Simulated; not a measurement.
## Pb_Ga in Ga2O3 (C2/m): charge-transition levels and formation energies

Charge states of Pb_Ga in Ga2O3 (C2/m), set against the band edges. Model: a cell of 120 host atoms with 1 Ga taken out and 1 Pb put in.

Calculated with an electronic-structure code; place-levels on r2SCAN runs: charge-transition levels and formation energies with image-charge correction and potential alignment at the atomic sites; PAW set soft_1.

**What experiment says.**

For Ga2O3, monoclinic beta (nominally undoped (010) EFG wafer, 0.65 mm thick, 300 K), “Theoretical and experimental investigation of optical absorption anisotropy in beta-Ga2O3” (2015, arxiv:1511.02601) gives, by polarised optical absorption, Tauc extrapolation: band gap (optical absorption edge, E quasi-parallel to a (orthogonal to bc …) 4.57 eV [Absorption onset of a 0.65 mm thick n-type wafer; polarization is actually 13 degrees …].

This is a report of a sequence of runs, with most program output left out.

## (1) Starting point

The cell holds 120 atoms: 47 Ga, 72 O and 1 Pb. Its edges and angles: a = 12.253 Å, b = 9.117 Å, c = 11.616 Å, α = 90.0°, β = 103.8°, γ = 90.0°. It derives from Ga2O3 (space group C2/m). Nearest the centre at fractional (0.591, 0.500, 0.397): Pb48 at 0.00 Å, O78 at 1.83 Å, O90 at 1.84 Å, O50 at 1.84 Å, O56 at 1.87 Å, Ga88 at 3.04 Å, Ga8 at 3.04 Å, Ga42 at 3.28 Å.

Known beforehand: the electronic dielectric constant, (4.07, 4.18, 4.18), and the static one, principal values (10.78, 10.83, 13.86), computed on the host (DFPT, PBEsol, on the r2SCAN cell), and a cell off the functional's own equilibrium shifts the ionic part.

The cell's shortest repeat is 9.1 Å.

## (2) Charge states

A transition level is the Fermi level at which two charge states cost the same, so each charge needs its own total energy, at its own relaxed structure.

Random displacements of about 0.05 Å break the site symmetry at the start, so that the relaxation can reach a distorted minimum if there is one. Forces are taken at one point at (¼, ¼, ¼). The cell holds 1 electron more than the neutral one, with a uniform background that keeps it neutral on the whole.

The sampling was tested on the host first: at the k-points planned (1x1x1 shifted 0.25 0.25 0.25) its energy lies 0.000 eV an atom from the dense-mesh value, under the bound of 0.02 eV set for this test; that bounds the host's error, not the defect's.

One state's input; the others differ in charge, spin, start and seed, and in occupations where the table says so.

File qm1.relax/input.yaml:

```yaml
crystal:
  lattice:
    - [12.25319083, 0.0, -0.00523009]
    - [0.0, 3.03896096, 0.0]
    - [-1.38346229, 0.0, 5.64095242]
  atoms:
    - { symbol: Ga, position: [0.34129147, 0.0, 0.68554557] }
    - { symbol: Ga, position: [0.84129147, 0.5, 0.68554557] }
    - { symbol: Ga, position: [0.15870853, 0.5, 0.31445443] }
    - { symbol: Ga, position: [0.65870853, 0.0, 0.31445443] }
    - { symbol: Ga, position: [0.4094761, 0.5, 0.2051927] }
    - { symbol: Ga, position: [0.9094761, 0.0, 0.2051927] }
    - { symbol: Ga, position: [0.0905239, 0.0, 0.7948073] }
    - { symbol: Ga, position: [0.5905239, 0.5, 0.7948073] }
    - { symbol: O, position: [0.003746, 0.5, 0.74380369] }
    - { symbol: O, position: [0.503746, 0.0, 0.74380369] }
    - { symbol: O, position: [0.496254, 0.0, 0.25619631] }
    - { symbol: O, position: [0.996254, 0.5, 0.25619631] }
    - { symbol: O, position: [0.32666853, 0.5, 0.43647625] }
    - { symbol: O, position: [0.82666853, 0.0, 0.43647625] }
    - { symbol: O, position: [0.17333147, 0.0, 0.56352375] }
    - { symbol: O, position: [0.67333147, 0.5, 0.56352375] }
    - { symbol: O, position: [0.16419004, 0.0, 0.10911846] }
    - { symbol: O, position: [0.66419004, 0.5, 0.10911846] }
    - { symbol: O, position: [0.33580996, 0.5, 0.89088154] }
    - { symbol: O, position: [0.83580996, 0.0, 0.89088154] }
  supercell: [1, 3, 2]
  defects: [{ substitution: { at: 47, symbol: Pb } }]
total_charge: -1
basis:
  ecutwfc: 500
  xc_grid: 2
hamiltonian:
  xc: r2scan
  pseudopotentials: { kind: paw, paw: { folder: soft_1 } }
kpoints:
  mp_grid: { grid: [1, 1, 1], shift: [0.25, 0.25, 0.25] }
scf:
  occupations: { method: fixed }
  max_iter: 100
output:
  forces: true
  charged_corrections:
    epsilon: [4.07, 4.18, 4.18]
    static_epsilon: [[11.02, 0.0, -0.83], [0.0, 10.83, 0.0], [-0.83, 0.0, 13.62]]
relax:
  f_tol: 0.02
  max_steps: 80
  random_displacement: { amplitude: 0.05, seed: 9193 }
checkpoint:
  write: "../qm1.relax.run"
  compress: false
  write_wavefunctions: true
  write_every: 100000
```

The run is started by

```console
$ dft run input.yaml --threads 32 --pin off --max-ram 56524MiB --backend cuda --events-out ev --progress --plain --runs-dir out --max-vram 78GiB
```

Defect states can disperse in a cell of this size, so the energy is taken again at a 2×2×2 shifted mesh, on the relaxed structure.

The run of this state that the levels use, under r2SCAN:

File qm1.point/input.yaml:

```yaml
crystal:
  checkpoint: "../qm1.relax.run"
  host: checkpoint
total_charge: -1
basis:
  ecutwfc: 500
  xc_grid: 2
hamiltonian:
  xc: r2scan
  pseudopotentials: { kind: paw, paw: { folder: soft_1 } }
kpoints:
  mp_grid: { grid: [2, 2, 2], shift: [0.5, 0.5, 0.5] }
scf:
  occupations: { method: fermi_dirac, width: 0.01 }
  max_iter: 100
output:
  forces: true
  eigenvalues: true
  charged_corrections:
    epsilon: [4.07, 4.18, 4.18]
    static_epsilon: [[11.02, 0.0, -0.83], [0.0, 10.83, 0.0], [-0.83, 0.0, 13.62]]
    defect_position: [0.590524, 0.5, 0.397404]
  eigenstates: { localisation: true }
  populations: true
  band_densities: [{ bands: [v1, v1] }, { bands: [c1, c1] }]
  write_density: true
  write_potential: true
  volumetric_format: npy
checkpoint:
  read: "../qm1.relax.run"
  write: "../qm1.point.run"
  compress: false
  write_wavefunctions: false
  write_every: 100000
```

Relaxations under r2SCAN at one point at (¼, ¼, ¼); times on 1 × NVIDIA GB200 with 32 threads of Arm Neoverse V2, shared host:

| charge | moment (μB) | occupations | outcome | steps | largest displacement against the far atoms (Å) | time |
| --- | --- | --- | --- | --- | --- | --- |
| −1 | 0 | fixed | converged | 9 | 0.43 | 14 s |
| 0 | 1 | fixed | converged | 8 | 0.33 | 19 s |

Single points under r2SCAN at a 2×2×2 shifted mesh; times on 1 × NVIDIA GB200 with 32 threads of Arm Neoverse V2, shared host:

| charge | moment (μB) | occupations | outcome | time |
| --- | --- | --- | --- | --- |
| −1 | 0 | fermi-dirac | converged | 8.7 s |
| 0 | 1 | fermi-dirac | converged | 16 s |

Distances (Å) from Pb48 to the nearest atoms after relaxation with r2SCAN:

| charge | moment (μB) | 1. | 2. | 3. | 4. | 5. | 6. |
| --- | --- | --- | --- | --- | --- | --- | --- |
| −1 | 0 | O 2.20 | O 2.20 | O 2.21 | O 2.24 | Ga 3.07 | Ga 3.08 |
| 0 | 1 | O 2.11 | O 2.12 | O 2.12 | O 2.15 | Ga 3.09 | Ga 3.09 |

## (3) Levels against the band edges, r2SCAN

A charged cell interacts with its images and the background, and its potential has another zero than the host's. place-levels removes the first by a point-charge model, screened by the static dielectric constant since the ions have relaxed around the charge, and the second by comparing potentials at atoms far from the defect.

The host is a run of the defect-free crystal in the same cutoffs, grids and k-points, so that basis and sampling errors cancel in part in the differences. Its band edges come from a run of the primitive cell that searches the zone for them. The host is run in a cell of 20 atoms on a matching mesh. Chemical potentials are energies per atom of Ga (alpha-Ga (Cmce)) and Pb (fcc), run with the same functional and cutoff.

File levels.point.yaml:

```yaml
host:
  run: host.point.run
  levels_from: { run: edges.point.run }
states: [qm1.point.run, q0_M1.point.run]
geometry_from:
  qm1.point.run: qm1.relax.run
  q0_M1.point.run: q0_M1.relax.run
  host.point.run: host.relax.run
chemical_potentials:
  Ga:
    energy: -3790.270342
    dataset: <sha256 of the dataset>
  Pb:
    energy: -11922.911313
    dataset: "<sha256 of the dataset>"
epsilon: [4.07, 4.18, 4.18]
static_epsilon:
  - [11.02, 0.0, -0.83]
  - [0.0, 10.83, 0.0]
  - [-0.83, 0.0, 13.62]
vertical:
  - { from: qm1.point.run, to: qm1.point_neutral.run }
```

The run is started by

```console
$ dft place-levels levels.point.yaml -- --threads 32 --pin off --max-ram 56524MiB --backend cuda --max-vram 78GiB
```

Elapsed: 0.25 s, on 32 threads of Arm Neoverse V2, shared host.

Under r2SCAN the gap is 3.04 eV, (0/−1) 2.69 eV.

Levels between the charges placed, in eV above the valence top:

|  | gap (eV) | (0/−1) |
| --- | --- | --- |
| r2SCAN | 3.04 | 2.69 |

Corrections by state:

| charge | moment (μB) | image terms and alignment (eV) | band filling (eV) | ε used | over the lowest of its charge, as the program ranks them, band filling apart (eV) |
| --- | --- | --- | --- | --- | --- |
| 0 | 1.0 | 0.000 | - | - | 0.000 |
| −1 | 0.0 | -0.008 | - | principal values (10.78, 10.83, 13.86) | 0.000 |

The charged structures listed were also run neutral, and place-levels reads from each pair, by the potential or the spins, how wide the charge is by which they differ; that can be the carrier of either run.

| charge | rms radius (Å) | spread where it is widest against the cell (Å) | wide from (Å) | reading |
| --- | --- | --- | --- | --- |
| −1 | 2.0 | 1.17 | 1.58 | narrow |

The neutral runs of these pairs need not share the spin of the lowest neutral state, and very wide values only mean spread over the cell.

From the program's caveats on the states, each cut to its opening words:

- charge 0 (1 μB): its displacements don't fall off away from the defect: farther atoms stand 0.016 Å off the host's places
- charge 0 (1 μB): flagged: stability check not made
- charge −1: its displacements don't fall off away from the defect: farther atoms stand 0.023 Å off the host's places

The host's formation energy from the elements is -2.085 eV per atom; it sets how far the chemical potentials can move.

Limit set by the element alone; other compounds of these elements are not counted. Chemical potentials from the elements' reference states: Ga 0.00 eV, O -3.48 eV, Pb 0.00 eV. Formation energies (Ga-rich), with the Fermi level at the valence top and at the conduction bottom (gap 3.04 eV):

| charge | at valence top (eV) | at conduction bottom (eV) | correction included (eV) |
| --- | --- | --- | --- |
| 0 | 4.76 | 4.76 | 0.00 |
| −1 | 7.45 | 4.41 | -0.01 |

```tsv
Fermi level (eV)	lowest formation energy (eV)
0.00	4.76
0.28	4.76
0.55	4.76
0.83	4.76
1.10	4.76
1.38	4.76
1.66	4.76
1.93	4.76
2.21	4.76
2.48	4.76
2.76	4.69
3.04	4.41
```

Limit set by the element alone; other compounds of these elements are not counted. Chemical potentials from the elements' reference states: O 0.00 eV, Ga -5.21 eV, Pb 0.00 eV. Formation energy by charge state (O-rich; gap 3.04 eV):

| charge | at valence top (eV) | at conduction bottom (eV) | correction included (eV) |
| --- | --- | --- | --- |
| 0 | -0.45 | -0.45 | 0.00 |
| −1 | 2.24 | -0.80 | -0.01 |

(Fermi level (eV), lowest formation energy (eV)): (0.00, -0.45), (0.28, -0.45), (0.55, -0.45), (0.83, -0.45), (1.10, -0.45), (1.38, -0.45), (1.66, -0.45), (1.93, -0.45), (2.21, -0.45), (2.48, -0.45), (2.76, -0.52), (3.04, -0.80)

## (4) Effect of the sampling

The relaxations' own energies give the levels at their sampling, for comparison.

File levels.relax_mesh.yaml:

```yaml
host:
  run: host.relax.run
  levels_from: { run: edges.relax.run }
states: [qm1.relax.run, q0_M1.relax.run]
chemical_potentials:
  Ga:
    energy: -3790.270342
    dataset: <sha256 of the dataset>
  Pb:
    energy: -11922.911313
    dataset: "<sha256 of the dataset>"
```

The run is started by

```console
$ dft place-levels levels.relax_mesh.yaml -- --threads 32 --pin off --max-ram 56524MiB --backend cuda --max-vram 78GiB
```

It took 0.11 s on 32 threads.

Levels between neighbouring charges, in eV above the valence top:

|  | gap (eV) | (0/−1) |
| --- | --- | --- |
| one point at (¼, ¼, ¼) | 3.04 | 2.70 |
| a 2×2×2 shifted mesh | 3.04 | 2.69 |

Going from one point at (¼, ¼, ¼) to a 2×2×2 shifted mesh moves the levels that carry no band-filling term by up to 0.01 eV and formation energies against the elements by up to 0.01 eV.

## (5) place-levels, PBEsol

PBEsol on the same structure is run to see how far the result rests on the functional, though not on the errors that semilocal functionals share; the sampling changes too, to one point at (¼, ¼, ¼), so differences hold both changes.

qm1.pbesol/input.yaml, as its differences from qm1.point/input.yaml of step 2:

```diff
@@ -5,9 +5,9 @@
 basis:
-  ecutwfc: 500
+  ecutwfc: 420
   xc_grid: 2
 hamiltonian:
-  xc: r2scan
-  pseudopotentials: { kind: paw, paw: { folder: soft_1 } }
+  xc: pbesol
+  pseudopotentials: { kind: paw, paw: { folder: soft_1 }, xc_functional: pbe }
 kpoints:
-  mp_grid: { grid: [2, 2, 2], shift: [0.5, 0.5, 0.5] }
+  mp_grid: { grid: [1, 1, 1], shift: [0.25, 0.25, 0.25] }
 scf:
@@ -29,4 +29,3 @@
 checkpoint:
-  read: "../qm1.relax.run"
-  write: "../qm1.point.run"
+  write: "../qm1.pbesol.run"
   compress: false
```

Wall time 2.7 s (1 × NVIDIA GB200 with 32 threads); peak memory 1.8 GiB; 18 s of CPU time.

File levels.pbesol.yaml:

```yaml
host:
  run: host.pbesol.run
  levels_from: { run: edges.pbesol.run }
states: [qm1.pbesol.run, q0_M1.pbesol.run]
geometry_from:
  qm1.pbesol.run: qm1.relax.run
  q0_M1.pbesol.run: q0_M1.relax.run
  host.pbesol.run: host.relax.run
chemical_potentials:
  Ga:
    energy: -3743.205341
    dataset: <sha256 of the dataset>
  Pb:
    energy: -11757.162687
    dataset: "<sha256 of the dataset>"
```

The run is started by

```console
$ dft place-levels levels.pbesol.yaml -- --threads 32 --pin off --max-ram 56524MiB --backend cuda --max-vram 78GiB
```

Run time: 0.19 s. Hardware: 32 threads.

Under PBEsol the gap is 2.28 eV, (0/−1) 2.33 (outside the gap) eV.

## (6) Side by side

Levels between neighbouring charges, in eV above each run's own valence top:

|  | gap (eV) | (0/−1) | GPU time a state at this stage (restarts are quicker than cold starts) |
| --- | --- | --- | --- |
| r2SCAN, 2×2×2 shifted mesh | 3.04 | 2.69 | 12 s |
| PBEsol on r2SCAN structures, (¼, ¼, ¼) | 2.28 | 2.33 | 4.9 s |

## (7) Results

- gap of the host: 3.04 eV (r2SCAN)
- level (0/minus 1): 2.69 eV above the valence top
- lowest of the charges placed, just above the valence top (0.02 eV): 0
- lowest of the charges placed, just below the conduction bottom (0.02 eV): −1
- lowest formation energy at mid-gap of the charges run, Ga-rich: 4.76 eV
- lowest formation energy at mid-gap of the charges run, O-rich: -0.45 eV

What this shows: Of the charges placed (−1 and 0), the lowest changes at 2.69 eV (0/−1) above the valence top, in a gap of 3.04 eV. Charges above 0 and below −1 were not placed, so these runs say nothing of levels that involve them. States placed: 0 at 1 μB; −1 at 0 μB. Other spin states or structures, where not listed, weren't placed. Pb is taken at its element; compounds, which aren't counted here, bound the chemical potentials and would shift these formation energies. The lowest formation energy (O-rich) is negative across the gap, so the defect would form by itself: these chemical potentials lie beyond what competing compounds allow, or the host is unstable against it. Going from one point at (¼, ¼, ¼) to a 2×2×2 shifted mesh moves the levels that carry no band-filling term by up to 0.01 eV and formation energies against the elements by up to 0.01 eV. Keep in mind: r2SCAN makes the gap too small and tends to spread out bound carriers; where a gas molecule sets a chemical potential or the host's formation energy, its binding is uncorrected; spin–orbit coupling, which can matter with heavy atoms, is left out.

Calculation against experiment:

```
                                                                                                 quantity  measured           PBEsol           r2SCAN
band gap (least gap of the host; the measured gap is an optical one, which needn't be the least gap) (eV)      4.57  2.28 (-2.29 eV)  3.04 (-1.53 eV)
```

Measured values from arxiv:1511.02601 (2015).

**Verdict.** For the band gap, of the levels listed nearest comes r2SCAN (-1.53 eV, a clear miss) and farthest PBEsol (-2.29 eV, a clear miss). Local and semilocal functionals usually give gaps below the measured ones. An optical gap can lie under the band gap by the exciton's binding. Zero-point and thermal motion shift the measured gap.

[Logs are printed without paths, hosts, clocks, repeated set-up lines and the standing remarks that a program may print on its own settings, such as how far it seeks lower states.]

[Hosts, paths, dates, database ids (printed as entryN), source tags and the programs' standing remarks are cut or masked in the printed files.]

[Where a table of states has a column of steps, it counts the stored structures, which are thinned; the runs took as many ionic steps or more.]

[A defect's name tells the site on which it was built; relaxed atoms can leave that site.]

[For some hosts the program warned that the k-mesh of the response run may be too coarse for force constants and the static dielectric constant; such warnings are not shown here.]
